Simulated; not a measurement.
# Calculated records

## YbSn3: spectral function in the small cell's zone

Symmetry: Pm-3m, No. 221, cubic system. Conventional cell: a = 4.861 Å, b = 4.861 Å, c = 4.861 Å, α = 90.00°, β = 90.00°, γ = 90.00°. Nearest to Yb lie 12 Sn at 3.44 Å. Nearest to Sn lie 8 Sn at 3.44 Å and 4 Yb at 3.44 Å. Farther neighbours are not listed.

```yaml
method: DFT, LDA+U, plane-wave PAW, default files, scalar-relativistic
program: unnamed code
settings: cutoff 420 eV, 8×8×8 k-mesh, Fermi-Dirac occupations, smearing width 0.05 eV, collinear spin, photon energies (21.2, 60, 1486.7, 5950) eV, gaussian fwhm 0.15 eV, lorentzian fwhm at zero 0.05 eV, sample temperature 20 K, light linear, analyser angle 54.7 deg from the beam (unpolarised) or the polarisation (linear), emission gaussian fwhm 0.8 eV, DOS k mesh 10×10×10, DOS method tetrahedron, spectral half width 0.05 eV, supercell matrix ([-1, 1, 1], [1, -1, 1], [1, 1, -1]), primitive lattice ([0.0, 2.4305, 2.4305], [2.4305, 0.0, 2.4305], [2.4305, 2.4305, 0.0]) Å, paw, starting moments 1 0 0 0 μB
cost: 1 run, 35 s in all on 4 threads of Intel Xeon 6975P-C (Granite Rapids), shared host (the runs of this entry)
notes: The program’s warnings: filled band counts differ across k points. At 1486.7 eV the valence spectrum has its highest listed peak within 13 eV at 2.1 eV (Yb 4f), and the deeper Sn 4d line at 21.2 eV is higher still (without the spin–orbit splitting that a measurement shows). Band theory can’t give the multiplets or the screened and unscreened peaks that open f shells show in photoemission, so the f part is a rough guide. Spin–orbit coupling is left out, which matters for the heavy atoms here.
least_gap_of_the_main_run_on_its_meshes_and_path: under 0.05 eV or none
weight_of_the_stored_levels_near_the_edges_6_ev_each_way_at_most_held_by_levels_of_under_half_a_state: 70 %, in 23.6 levels a point
strongest_listed_peak_within_13_ev_of_the_zero_at_1486p7_ev: 2.1 eV binding, mostly Yb 4f
strongest_listed_peak_within_13_ev_of_the_zero_at_21p2_ev: 2.1 eV binding, mostly Yb 4f
yb_4f_centre_of_the_filled_part: -2.08 eV (14.0 states an atom)
```

In YbSn3, 6 % of the unfolded weight of the stored levels near the edges (6 eV each way at most) lies in levels of weight 0.8 or more, which follow one band of the small cell, and 70 % in levels under 0.5 (counting the strongest levels, 40 or so a point); close or degenerate levels can share a band's weight without a visible splitting, and the cell has no clear gap on its mesh. At 21.2 eV the valence spectrum has its highest listed peaks within 10.8 eV at 0.5 eV (Sn 5p), 1.1 eV (Sn 5p) and 2.1 eV (Yb 4f).

[Logs are printed without paths, hosts, clocks, repeated set-up lines and the standing remarks that a program may print on its own settings, such as how far it seeks lower states.]

[Hosts, paths, dates, database ids (printed as entryN), source tags and the programs' standing remarks are cut or masked in the printed files.]

[Maps of the electrostatic potential energy from the program leave out the sawtooth potential of an applied field or a dipole correction, so their vacuum need not be flat; work functions include it.]
